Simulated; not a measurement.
## Li_Mg (+1) in a 54-atom cell of MgO (Fm-3m)

How does the lattice of MgO (Fm-3m) respond to Li_Mg at charge +1, and which states lie at the filling edge? The model is a cell of 54 host atoms with 1 Mg taken out and 1 Li put in.

Calculated with an electronic-structure code; plane-wave PAW DFT, r2SCAN; relaxation and single points of a defect supercell at fixed charge in a uniform background.

## (1) Starting point

The cell holds 54 atoms: 26 Mg, 27 O and 1 Li. Cell: a = 8.925 Å, b = 8.925 Å, c = 8.925 Å, α = 60.0°, β = 60.0°, γ = 60.0°. It derives from MgO (space group Fm-3m). Nearest the centre at fractional (0.667, 0.667, 0.333): Li51 at 0.00 Å, O28 at 2.10 Å, O44 at 2.10 Å, O32 at 2.10 Å, O34 at 2.10 Å, O46 at 2.10 Å, O50 at 2.10 Å, Mg9 at 2.98 Å. The cell carries charge +1.

The host's dielectric constants go in as inputs: 3.24 for the electrons alone, 10.37 with the ions, from a response run on this crystal (DFPT, PBEsol) at that run's own cell.

The cell's shortest repeat is 8.9 Å.

Spin is on, and the cell's moment is fixed at 2 μB.

## (2) Geometry, r2SCAN

Random displacements of about 0.05 Å break the site symmetry at the start, so that the relaxation can reach a distorted minimum if there is one. Forces are taken at one point at (¼, ¼, ¼). The cell holds 1 electron fewer than the neutral one, with a uniform background that keeps it neutral on the whole. The moment is locked at 2 μB to get this spin state; other moments, where tried, are runs of their own.

qp1_M2.relax/input.yaml

```yaml
crystal:
  lattice:
    - [0.0, 6.31124291, 6.31124291]
    - [6.31124291, 0.0, 6.31124291]
    - [6.31124291, 6.31124291, 0.0]
  atoms:
    - { symbol: Mg, position: [0.0, 0.0, 0.0] }
    - { symbol: O, position: [0.16666667, 0.16666667, 0.16666667] }
    - { symbol: Mg, position: [0.0, 0.0, 0.33333333] }
    - { symbol: O, position: [0.16666667, 0.16666667, 0.5] }
    - { symbol: Mg, position: [0.0, 0.0, 0.66666667] }
    - { symbol: O, position: [0.16666667, 0.16666667, 0.83333333] }
    - { symbol: Mg, position: [0.0, 0.33333333, 0.0] }
    - { symbol: O, position: [0.16666667, 0.5, 0.16666667] }
    - { symbol: Mg, position: [0.0, 0.33333333, 0.33333333] }
    - { symbol: O, position: [0.16666667, 0.5, 0.5] }
    - { symbol: Mg, position: [0.0, 0.33333333, 0.66666667] }
    - { symbol: O, position: [0.16666667, 0.5, 0.83333333] }
    - { symbol: Mg, position: [0.0, 0.66666667, 0.0] }
    - { symbol: O, position: [0.16666667, 0.83333333, 0.16666667] }
    - { symbol: Mg, position: [0.0, 0.66666667, 0.33333333] }
    - { symbol: O, position: [0.16666667, 0.83333333, 0.5] }
    - { symbol: Mg, position: [0.0, 0.66666667, 0.66666667] }
    - { symbol: O, position: [0.16666667, 0.83333333, 0.83333333] }
    - { symbol: Mg, position: [0.33333333, 0.0, 0.0] }
    - { symbol: O, position: [0.5, 0.16666667, 0.16666667] }
    - { symbol: Mg, position: [0.33333333, 0.0, 0.33333333] }
    - { symbol: O, position: [0.5, 0.16666667, 0.5] }
    - { symbol: Mg, position: [0.33333333, 0.0, 0.66666667] }
    - { symbol: O, position: [0.5, 0.16666667, 0.83333333] }
    - { symbol: Mg, position: [0.33333333, 0.33333333, 0.0] }
    - { symbol: O, position: [0.5, 0.5, 0.16666667] }
    - { symbol: Mg, position: [0.33333333, 0.33333333, 0.33333333] }
    - { symbol: O, position: [0.5, 0.5, 0.5] }
    - { symbol: Mg, position: [0.33333333, 0.33333333, 0.66666667] }
    - { symbol: O, position: [0.5, 0.5, 0.83333333] }
    - { symbol: Mg, position: [0.33333333, 0.66666667, 0.0] }
    - { symbol: O, position: [0.5, 0.83333333, 0.16666667] }
    - { symbol: Mg, position: [0.33333333, 0.66666667, 0.33333333] }
    - { symbol: O, position: [0.5, 0.83333333, 0.5] }
    - { symbol: Mg, position: [0.33333333, 0.66666667, 0.66666667] }
    - { symbol: O, position: [0.5, 0.83333333, 0.83333333] }
    - { symbol: Mg, position: [0.66666667, 0.0, 0.0] }
    - { symbol: O, position: [0.83333333, 0.16666667, 0.16666667] }
    - { symbol: Mg, position: [0.66666667, 0.0, 0.33333333] }
    - { symbol: O, position: [0.83333333, 0.16666667, 0.5] }
    - { symbol: Mg, position: [0.66666667, 0.0, 0.66666667] }
    - { symbol: O, position: [0.83333333, 0.16666667, 0.83333333] }
    - { symbol: Mg, position: [0.66666667, 0.33333333, 0.0] }
    - { symbol: O, position: [0.83333333, 0.5, 0.16666667] }
    - { symbol: Mg, position: [0.66666667, 0.33333333, 0.33333333] }
    - { symbol: O, position: [0.83333333, 0.5, 0.5] }
    - { symbol: Mg, position: [0.66666667, 0.33333333, 0.66666667] }
    - { symbol: O, position: [0.83333333, 0.5, 0.83333333] }
    - { symbol: Mg, position: [0.66666667, 0.66666667, 0.0] }
    - { symbol: O, position: [0.83333333, 0.83333333, 0.16666667] }
    - { symbol: Li, position: [0.66666667, 0.66666667, 0.33333333] }
    - { symbol: O, position: [0.83333333, 0.83333333, 0.5] }
    - { symbol: Mg, position: [0.66666667, 0.66666667, 0.66666667] }
    - { symbol: O, position: [0.83333333, 0.83333333, 0.83333333] }
  host:
    repeats: [3, 3, 3]
    atoms:
      - { symbol: Mg, position: [0.0, 0.0, 0.0] }
      - { symbol: O, position: [0.5, 0.5, 0.5] }
total_charge: 1
basis:
  ecutwfc: 500
  xc_grid: 2
hamiltonian:
  xc: r2scan
  pseudopotentials: { kind: paw, paw: { folder: soft_1 } }
kpoints:
  mp_grid: { grid: [1, 1, 1], shift: [0.25, 0.25, 0.25] }
magnetization:
  spin_polarized: true
  initial_magnetization: 2
  spin_locking: { lock_magnetization: hard }
scf:
  occupations: { method: fixed }
  max_iter: 100
output:
  forces: true
  charged_corrections:
    epsilon: 3.24
    static_epsilon: 10.37
    defect_position: [0.666667, 0.666667, 0.333333]
relax:
  f_tol: 0.02
  max_steps: 80
  random_displacement: { amplitude: 0.05, seed: 3694 }
checkpoint:
  write: "../qp1_M2.relax.run"
  compress: false
  write_wavefunctions: true
  write_every: 100000
```

On the command line:

```console
$ dft run input.yaml --threads 4 --pin off --max-ram 7536MiB --backend cpu --events-out ev --progress --plain --runs-dir out
```

Numbers of over 12 decimals in the logs are rounded to 6 here.

Output:

```text
[... repeated set-up lines and file paths are left out, and long positions are rounded to six places ...]
Warning: This run holds its total moment fixed (magnetization.spin_locking.lock_magnetization: hard) and mixes its density by anderson or broyden (scf.mixing.algorithm, typed or taken by auto). [...]
Engine: dft, x86_64-unknown-linux-gnu
Pseudopotentials: kind: paw
Pseudopotential: Mg, paw, valence charge 10, recommended cutoff 500 eV (meta_gga), soft_1/Mg.paw
Pseudopotential: O, paw, valence charge 6, recommended cutoff 500 eV (meta_gga), soft_1/O.paw
Pseudopotential: Li, paw, valence charge 3, recommended cutoff 500 eV (meta_gga), soft_1/Li.paw
Functional definition: r2SCAN
  parameter k0 = 0.174
  parameter k1 = 0.065
  parameter a1 = 4.9479
  exchange = r2scan_x(k0 = k0, k1 = k1, a1 = a1)
  correlation = r2scan_c
Crystal: 54 atoms, lattice volume = 502.776 Å³
Basis set: ecut = 500 eV, 12675 PW (Γ), exchange–correlation on 144×144×144 points (8 copies of the dense FFT grid, shifted against one another)
Bands: 267, of which v1, the nominal top of the filled ones, is band 212 counted from 1 (211 counted from 0)
Symmetry: 1 space group operations
k-points: 1
Non-local potential: Mg, projectors of the file, l = 0: 3, l = 1: 2, l = 2: 1
Non-local potential: O, projectors of the file, l = 0: 2, l = 1: 2, l = 2: 1
Non-local potential: Li, projectors of the file, l = 0: 3, l = 1: 2, l = 2: 1
PAW form: soft (Blöchl's): semilocal exchange-correlation on the pseudo side does not see the compensation charge
PAW frozen core: Mg, regenerated for the run's functional (the file was generated under x = pbe(κ = 0.804, μ = 0.219515), c = pbe(β = 0.066725))
PAW frozen core: O, regenerated for the run's functional (the file was generated under x = pbe(κ = 0.804, μ = 0.219515), c = pbe(β = 0.066725))
PAW one-centre angular grid: Mg, 302 points (default); XC on 224 Gauss nodes
PAW one-centre angular grid: O, 302 points (default); XC on 160 Gauss nodes
PAW one-centre angular grid: Li, 302 points (default); XC on 295 of its mesh's 2161 points in the sphere
Initial density: superposition of atomic densities (chi_scale 0.1, normalization cell, long waves kept (reshape's long-wave potential 0.16 eV rms))
Starting moments: Σ|m| = 2 μB on 54 of 54 sites
Initial wavefunctions: pseudopotential atomic-orbital guess
Functional: x = r2scan, c = r2scan; τ floored in thin density (d = 2e-4 eV/Å³)
SCF iter   1: F=—  HF=-65724.932874 eV  |F-HF|=—  |Δ(HF+E_count)|=         —  Δρ=4.74e-2 (↑3.92e-2 ↓4.74e-2)  dr2=1.99e1  dr2_τ=4.42e-1  dr2_m=3.13e-1  M=2.000 μB ∫|m|=2.056 μB  β_m=1.20  ethr=3.10e-3  ⟨swp⟩=6.0  Hψ=1518  notcnv=0  defer=104
preconditioner: auto → Resta (q_TF=auto, 2.652 Å⁻¹)  ε∞=3.0  [insulator: Δε(μ)=0.163 eV  Ē_g=16.935 eV  n_scr=168 (ndim 8)  ℏωp=24.2 eV  f_vac=0.000  ε∞_Penn≈3.0]
spin=Collinear: Resta preconditioning applied to the charge; magnetization (m = ρ↑ − ρ↓) channel mixes plain (no charge-response kernel on spin).
SCF iter   2: F=—  HF=-65729.969219 eV  |F-HF|=—  |Δ(HF+E_count)|=    5.04e0  Δρ=3.03e-2 (↑3.03e-2 ↓2.92e-2)  dr2=9.96e0  dr2_τ=9.24e-2  dr2_m=5.61e-2  M=2.000 μB ∫|m|=2.246 μB  β_m=1.20  ethr=3.10e-3  ⟨swp⟩=3.0  Hψ=996  notcnv=0  defer=106  κ⁻¹=1.0e0(r=1)
SCF iter   3: F=—  HF=-65733.307440 eV  |F-HF|=—  |Δ(HF+E_count)|=    3.34e0  Δρ=1.51e-2 (↑1.36e-2 ↓1.51e-2)  dr2=2.61e0  dr2_τ=3.81e-2  dr2_m=4.52e-2  M=2.000 μB ∫|m|=2.297 μB  β_m=1.20  ethr=2.35e-3  ⟨swp⟩=2.5  Hψ=840  notcnv=0  defer=103  κ⁻¹=2.9e-1(r=2)
SCF iter   4: F=—  HF=-65735.060996 eV  |F-HF|=—  |Δ(HF+E_count)|=    1.75e0  Δρ=1.21e-2 (↑5.29e-3 ↓1.21e-2)  dr2=1.30e0  dr2_τ=3.11e-2  dr2_m=1.45e-1  M=2.000 μB ∫|m|=2.344 μB  β_m=1.20  ethr=6.17e-4  ⟨swp⟩=2.0  Hψ=811  notcnv=0  defer=106  κ⁻¹=1.2e-1(r=3)
SCF iter   5: F=—  HF=-65735.181895 eV  |F-HF|=—  |Δ(HF+E_count)|=   1.21e-1  Δρ=4.22e-3 (↑4.22e-3 ↓4.18e-3)  dr2=1.59e-1  dr2_τ=4.49e-3  dr2_m=6.54e-3  M=2.000 μB ∫|m|=2.297 μB  β_m=1.20  ethr=3.06e-4  ⟨swp⟩=2.0  Hψ=529  notcnv=0  defer=106  κ⁻¹=4.1e-2(r=4)
SCF iter   6: F=—  HF=-65735.288228 eV  |F-HF|=—  |Δ(HF+E_count)|=   1.06e-1  Δρ=3.30e-3 (↑2.64e-3 ↓3.30e-3)  dr2=9.33e-2  dr2_τ=1.67e-3  dr2_m=3.49e-3  M=2.000 μB ∫|m|=2.290 μB  β_m=1.20  ethr=3.75e-5  ⟨swp⟩=2.0  Hψ=656  notcnv=0  defer=106  κ⁻¹=5.3e-3(r=5)
SCF iter   7: F=—  HF=-65735.311826 eV  |F-HF|=—  |Δ(HF+E_count)|=   2.36e-2  Δρ=3.12e-3 (↑1.62e-3 ↓3.12e-3)  dr2=7.95e-2  dr2_τ=1.72e-3  dr2_m=8.88e-3  M=2.000 μB ∫|m|=2.292 μB  β_m=1.20  ethr=2.20e-5  ⟨swp⟩=2.5  Hψ=744  notcnv=0  defer=106  κ⁻¹=4.9e-3(r=6)
SCF iter   8: F=—  HF=-65735.318746 eV  |F-HF|=—  |Δ(HF+E_count)|=   6.92e-3  Δρ=8.95e-4 (↑7.49e-4 ↓8.95e-4)  dr2=7.63e-3  dr2_τ=1.51e-4  dr2_m=3.16e-4  M=2.000 μB ∫|m|=2.287 μB  β_m=1.20  ethr=1.88e-5  ⟨swp⟩=2.5  Hψ=654  notcnv=0  defer=106  κ⁻¹=1.2e-3(r=7)
SCF iter   9: F=—  HF=-65735.324086 eV  |F-HF|=—  |Δ(HF+E_count)|=   5.34e-3  Δρ=4.75e-4 (↑2.96e-4 ↓4.75e-4)  dr2=1.84e-3  dr2_τ=5.42e-5  dr2_m=1.95e-4  M=2.000 μB ∫|m|=2.288 μB  β_m=1.20  ethr=1.80e-6  ⟨swp⟩=2.5  Hψ=842  notcnv=0  defer=106  κ⁻¹=2.9e-4(r=8)
SCF iter  10: F=—  HF=-65735.325250 eV  |F-HF|=—  |Δ(HF+E_count)|=   1.16e-3  Δρ=2.50e-4 (↑2.04e-4 ↓2.50e-4)  dr2=4.95e-4  dr2_τ=1.69e-5  dr2_m=2.25e-5  M=2.000 μB ∫|m|=2.288 μB  β_m=1.20  ethr=4.35e-7  ⟨swp⟩=1.5  Hψ=565  notcnv=0  defer=106  κ⁻¹=4.8e-5(r=8)
SCF iter  11: F=—  HF=-65735.326019 eV  |F-HF|=—  |Δ(HF+E_count)|=   7.69e-4  Δρ=1.59e-4 (↑1.26e-4 ↓1.59e-4)  dr2=1.58e-4  dr2_τ=7.04e-6  dr2_m=1.33e-5  M=2.000 μB ∫|m|=2.288 μB  β_m=1.20  ethr=1.17e-7  ⟨swp⟩=2.0  Hψ=859  notcnv=0  defer=106  κ⁻¹=3.4e-5(r=8)
SCF iter  12: F=—  HF=-65735.326268 eV  |F-HF|=—  |Δ(HF+E_count)|=   2.49e-4  Δρ=1.12e-4 (↑8.40e-5 ↓1.12e-4)  dr2=9.35e-5  dr2_τ=3.02e-6  dr2_m=5.63e-6  M=2.000 μB ∫|m|=2.288 μB  β_m=1.20  ethr=3.73e-8  ⟨swp⟩=2.5  Hψ=844  notcnv=0  defer=106  κ⁻¹=1.4e-5(r=8)
SCF iter  13: F=—  HF=-65735.326406 eV  |F-HF|=—  |Δ(HF+E_count)|=   1.38e-4  Δρ=4.44e-5 (↑2.96e-5 ↓4.44e-5)  dr2=1.43e-5  dr2_τ=4.60e-7  dr2_m=1.39e-6  M=2.000 μB ∫|m|=2.287 μB  β_m=1.20  ethr=2.21e-8  ⟨swp⟩=2.0  Hψ=859  notcnv=0  defer=106  κ⁻¹=2.1e-5(r=8)
SCF iter  14: F=—  HF=-65735.326414 eV  |F-HF|=—  |Δ(HF+E_count)|=   8.95e-6  Δρ=1.87e-5 (↑1.26e-5 ↓1.87e-5)  dr2=2.50e-6  dr2_τ=7.55e-8  dr2_m=2.47e-7  M=2.000 μB ∫|m|=2.287 μB  β_m=1.20  ethr=2.36e-9  ⟨swp⟩=3.0  Hψ=1390  notcnv=0  κ⁻¹=1.0e-5(r=8)
SCF iter  15: F=-65735.326418 eV  HF=-65735.326416 eV  |F-HF|=2.62e-6  |Δ(HF+E_count)|=   1.29e-6  Δρ=9.60e-6 (↑8.91e-6 ↓9.60e-6)  dr2=5.74e-7  dr2_τ=1.98e-8  dr2_m=9.58e-9  M=2.000 μB ∫|m|=2.287 μB  ethr=5.90e-10  ⟨swp⟩=2.0  Hψ=966  notcnv=0
[...]
SCF iter   6: F=—  HF=-65736.121336 eV  |F-HF|=—  |Δ(HF+E_count)|=   8.00e-5  Δρ=9.62e-5 (↑4.61e-5 ↓9.62e-5)  dr2=9.25e-5  dr2_τ=1.86e-6  dr2_m=7.99e-6  M=2.000 μB ∫|m|=2.291 μB  β_m=1.20  ethr=8.82e-8  ⟨swp⟩=2.0  Hψ=729  notcnv=0  defer=97  κ⁻¹=1.2e-3(r=5)
SCF iter   7: F=—  HF=-65736.121912 eV  |F-HF|=—  |Δ(HF+E_count)|=   5.76e-4  Δρ=3.13e-5 (↑2.43e-5 ↓3.13e-5)  dr2=1.03e-5  dr2_τ=1.78e-7  dr2_m=5.21e-7  M=2.000 μB ∫|m|=2.291 μB  β_m=1.20  ethr=2.18e-8  ⟨swp⟩=1.5  Hψ=529  notcnv=0  defer=97  κ⁻¹=4.0e-4(r=6)
SCF iter   8: F=—  HF=-65736.121915 eV  |F-HF|=—  |Δ(HF+E_count)|=   3.51e-6  Δρ=2.11e-5 (↑1.52e-5 ↓2.11e-5)  dr2=3.98e-6  dr2_τ=5.58e-8  dr2_m=1.81e-7  M=2.000 μB ∫|m|=2.291 μB  β_m=1.20  ethr=2.43e-9  ⟨swp⟩=2.0  Hψ=544  notcnv=0  defer=97  κ⁻¹=4.5e-5(r=7)
SCF iter   9: F=—  HF=-65736.121916 eV  |F-HF|=—  |Δ(HF+E_count)|=   8.95e-7  Δρ=1.12e-5 (↑9.75e-6 ↓1.12e-5)  dr2=1.10e-6  dr2_τ=1.78e-8  dr2_m=3.16e-8  M=2.000 μB ∫|m|=2.291 μB  β_m=1.20  ethr=9.38e-10  ⟨swp⟩=1.0  Hψ=437  notcnv=0  defer=97  κ⁻¹=1.4e-5(r=8)
SCF iter  10: F=—  HF=-65736.121917 eV  |F-HF|=—  |Δ(HF+E_count)|=   4.41e-7  Δρ=3.91e-6 (↑2.87e-6 ↓3.91e-6)  dr2=1.63e-7  dr2_τ=3.60e-9  dr2_m=6.39e-9  M=2.000 μB ∫|m|=2.291 μB  β_m=1.20  ethr=2.59e-10  ⟨swp⟩=2.0  Hψ=809  notcnv=0  defer=97  κ⁻¹=1.6e-5(r=8)
SCF iter  11: F=—  HF=-65736.121917 eV  |F-HF|=—  |Δ(HF+E_count)|=   2.96e-8  Δρ=1.85e-6 (↑1.52e-6 ↓1.85e-6)  dr2=4.32e-8  dr2_τ=9.53e-10  dr2_m=1.49e-9  M=2.000 μB ∫|m|=2.291 μB  β_m=1.20  ethr=2.36e-11  ⟨swp⟩=3.0  Hψ=1266  notcnv=0  κ⁻¹=9.5e-6(r=8)
SCF iter  12: F=-65736.121917 eV  HF=-65736.121917 eV  |F-HF|=9.49e-9  |Δ(HF+E_count)|=   1.11e-8  Δρ=1.23e-6 (↑1.01e-6 ↓1.23e-6)  dr2=1.31e-8  dr2_τ=3.24e-10  dr2_m=3.68e-10  M=2.000 μB ∫|m|=2.291 μB  ethr=1.02e-11  ⟨swp⟩=2.0  Hψ=966  notcnv=0
SCF 4 converged in 12 iterations: F = -65736.121917 eV  dr2 = 1.31e-8
relax step   4: F+E_penalty+E_count = -65736.12191665 eV  Δ(F+E_penalty+E_count) = -1.954e-3 eV  max|allowed force component| = 1.975e-2 eV/Å  Δτ_max = 0.0112 Å  (12 SCF iters, accepted)
NSCF: frozen V_eff on 1 k-points
the band table was solved once a step of the walk had ended and its energy, with any forces and stress, was formed, with the checks that follow a solve (2241 applications of the Hamiltonian). They found nothing against the state; [...]
iter 1 solved again at ethr=3.14e-12 eV; its pass at ethr=3.10e-3 eV (dr2=1.33e-8 eV) is discarded
SCF iter   1: F=—  HF=-65736.121917 eV  |F-HF|=—  |Δ(HF+E_count)|=         —  Δρ=1.23e-6 (↑1.02e-6 ↓1.23e-6)  dr2=1.32e-8  dr2_τ=3.25e-10  dr2_m=3.66e-10  M=2.000 μB ∫|m|=2.291 μB  β_m=1.20  ethr=3.14e-12  ⟨swp⟩=1.0  Hψ=1490  notcnv=0
SCF iter   2: F=-65736.121917 eV  HF=-65736.121917 eV  |F-HF|=6.20e-9  |Δ(HF+E_count)|=   5.46e-9  Δρ=8.20e-7 (↑7.55e-7 ↓8.20e-7)  dr2=6.92e-9  dr2_τ=1.60e-10  dr2_m=1.75e-10  M=2.000 μB ∫|m|=2.291 μB  ethr=3.11e-12  ⟨swp⟩=2.0  Hψ=965  notcnv=0
SCF 5 converged in 2 iterations: F = -65736.121917 eV  dr2 = 6.92e-9
NSCF: frozen V_eff on 1 k-points
the band table was solved once a step of the walk had ended and its energy, with any forces and stress, was formed, with the checks that follow a solve (1561 applications of the Hamiltonian). They found nothing against the state; [...]
SCF converged after 2 iterations
Stability not checked: this state was not tested for a lower state beside it, because the mixer in use, unlike msr1, does not test its closes by its own steps (another_mixer; see scf.mixing.algorithm and scf.lower_state_search)
Magnetization: 2.0000 μB (213.0000 up, 211.0000 down)
Absolute magnetization: 2.2910 μB (∫|ρ↑−ρ↓|, with the PAW one-centre terms)
Spin contamination: 0.0028 ħ² per cell (⟨S²⟩ above its minimum at these occupations)
Per-site moments (μB) at R_I (Å): [(-0.00052257, 0.850086), (0.073664, 0.866913), (-0.000725449, 0.867191), [... 51 left out ...]
Free energy (F): -65736.121917 eV
Harris-Foulkes:  -65736.121917 eV  (|F-HF|=6.20e-9)
Internal energy: -65736.121917 eV  (E = F + TS)
E sigma→0 (E₀):  -65736.121917 eV
Fermi energy:    7.281647 (↑ 7.268965, ↓ 7.281647) eV
--- Per-component energies (eV) ---
  E_band       = -8293.798256
  E_kinetic    = 6525.261887
  E_local      = -44976.114352  (includes V_loc(G=0)·N_el)
  E_nonlocal   = 6445.031697
  E_hartree    = 15004.554132
  E_xc         = -2633.762040
  E_vxc        = -3794.994602  (∫ρ·V_xc dr)
  E_paw        = -12387.323438  (= ΣΔE_a)
  E_vpaw       = -2745.465166  (= ΣTr[D̂ρ^β])
  E_aug_tail   = 0.007956  (compensation charges beyond the density's cutoff)
  E_vtau       = 243.366288  (kinetic-family band-sum trace: ∫τ·v_τ [+ j·A + Jᵃ·Aᵃ] dr)
  E_ewald      = -33712.233940
  E_core_change = -1.543820  (= ΣΔE_core)
  E_smearing   = -0.000000  (= −TS)
  E_closure    = 0.000000  (closes the sum)
  E_deformation_potential = 18.180670  (in the stress; not in F)
  Σ components = -65736.121917   (vs F -65736.121917, Δ=0.00e0)
--- Forces (eV/Å), atoms counted from 1 ---
  atom   1  Mg    -0.00793230    -0.00799633     0.00155615
  atom   2  O      0.00043154    -0.00298170    -0.00285211
  [... 25 atoms left out ...]
  atom  28  O      0.00334316     0.01089725     0.00034387
  [... 3 atoms left out ...]
  atom  32  O      0.00047211     0.00245053     0.00912109
  [... 1 atom left out ...]
  atom  34  O      0.00520725    -0.00337047    -0.00548082
  atom  35  Mg     0.01283334    -0.00070598    -0.01445865
  [... 8 atoms left out ...]
  atom  44  O     -0.00073968     0.00135304     0.00486229
  [... 1 atom left out ...]
  atom  46  O     -0.00450220    -0.00110795    -0.00574691
  atom  47  Mg     0.00135463     0.01423076    -0.01308394
  [... 2 atoms left out ...]
  atom  50  O     -0.00554807    -0.00527261     0.00178155
  atom  51  Li     0.00736027    -0.00557849    -0.00296075
  [... 1 atom left out ...]
  atom  53  Mg     0.00210286    -0.00315414    -0.00339782
  [... 1 atom left out ...]
  max |Σ_I F_I| component: 1.41e-2 eV/Å
--- Charged-cell corrections in eV (Makov–Payne, q = +1.000 e, ε = 10.370) ---
  F (periodic)     = -65736.121917  (uncorrected; the corrections below are reported, never added to it)
  E_corr1          = +0.252188  (monopole, q²α_M/2εL)
  F Makov-Payne    = -65735.869729  (F + E_corr1; no measured alignment; for a localised charge, not one spread in a band: unchecked)
  no potential alignment in this run, which stands beside a crystal: run the host's input off dft write-host-input, and read the two finished runs by dft place-levels (neither reads a slab, a wire or a sheet, whose cell leaves a vacuum)
--- Band table (eV) ---
  k-point 0 ↑: bands = ["-67.4602", "-67.4600", "-67.4579", "-67.4576", [... 259 left out ...] "20.9589", "21.1974", "21.2381", "21.2383"]
  k-point 0 ↓: bands = ["-67.4609", "-67.4606", "-67.4585", "-67.4582", [... 259 left out ...] "21.0441", "21.2379", "21.2637", "21.3069"]
--- Relaxed structure (4 steps of the walk, 4 accepted, 0 SCFs on fresh bases) ---
  F+E_penalty+E_count = -65736.12191665 eV   max|allowed force component| = 1.975e-2 eV/Å
  atoms:
    - { symbol: Mg, position: [0.000218, 0.000117, 0.000468] }
    - { symbol: O, position: [0.166537, 0.166295, 0.167048] }
    [... 25 atoms left out ...]
    - { symbol: O, position: [0.495938, 0.495800, 0.503898] }
    [... 3 atoms left out ...]
    - { symbol: O, position: [0.495892, 0.836665, 0.163104] }
    [... 1 atom left out ...]
    - { symbol: O, position: [0.496189, 0.836846, 0.504079] }
    - { symbol: Mg, position: [0.336781, 0.666279, 0.663317] }
    [... 8 atoms left out ...]
    - { symbol: O, position: [0.836802, 0.495772, 0.163168] }
    [... 1 atom left out ...]
    - { symbol: O, position: [0.837048, 0.495989, 0.504085] }
    - { symbol: Mg, position: [0.666531, 0.336550, 0.663308] }
    [... 2 atoms left out ...]
    - { symbol: O, position: [0.836996, 0.836808, 0.163331] }
    - { symbol: Li, position: [0.667022, 0.665994, 0.333432] }
    [... 1 atom left out ...]
    - { symbol: Mg, position: [0.666630, 0.666429, 0.664049] }
    [... 1 atom left out ...]
```

It took 2.1 min on 4 threads of Intel Xeon Platinum 8259CL at 2.50GHz (Skylake/Cascade Lake), shared host; peak memory 2.5 GiB; 8 min of CPU time.

(Continued in part 2 of 2.)

[Logs are printed without paths, hosts, clocks, repeated set-up lines and the standing remarks that a program may print on its own settings, such as how far it seeks lower states.]

[Hosts, paths, dates, database ids (printed as entryN), source tags and the programs' standing remarks are cut or masked in the printed files.]

[A defect's name tells the site on which it was built; relaxed atoms can leave that site.]

[For some hosts the program warned that the k-mesh of the response run may be too coarse for force constants and the static dielectric constant; such warnings are not shown here.]
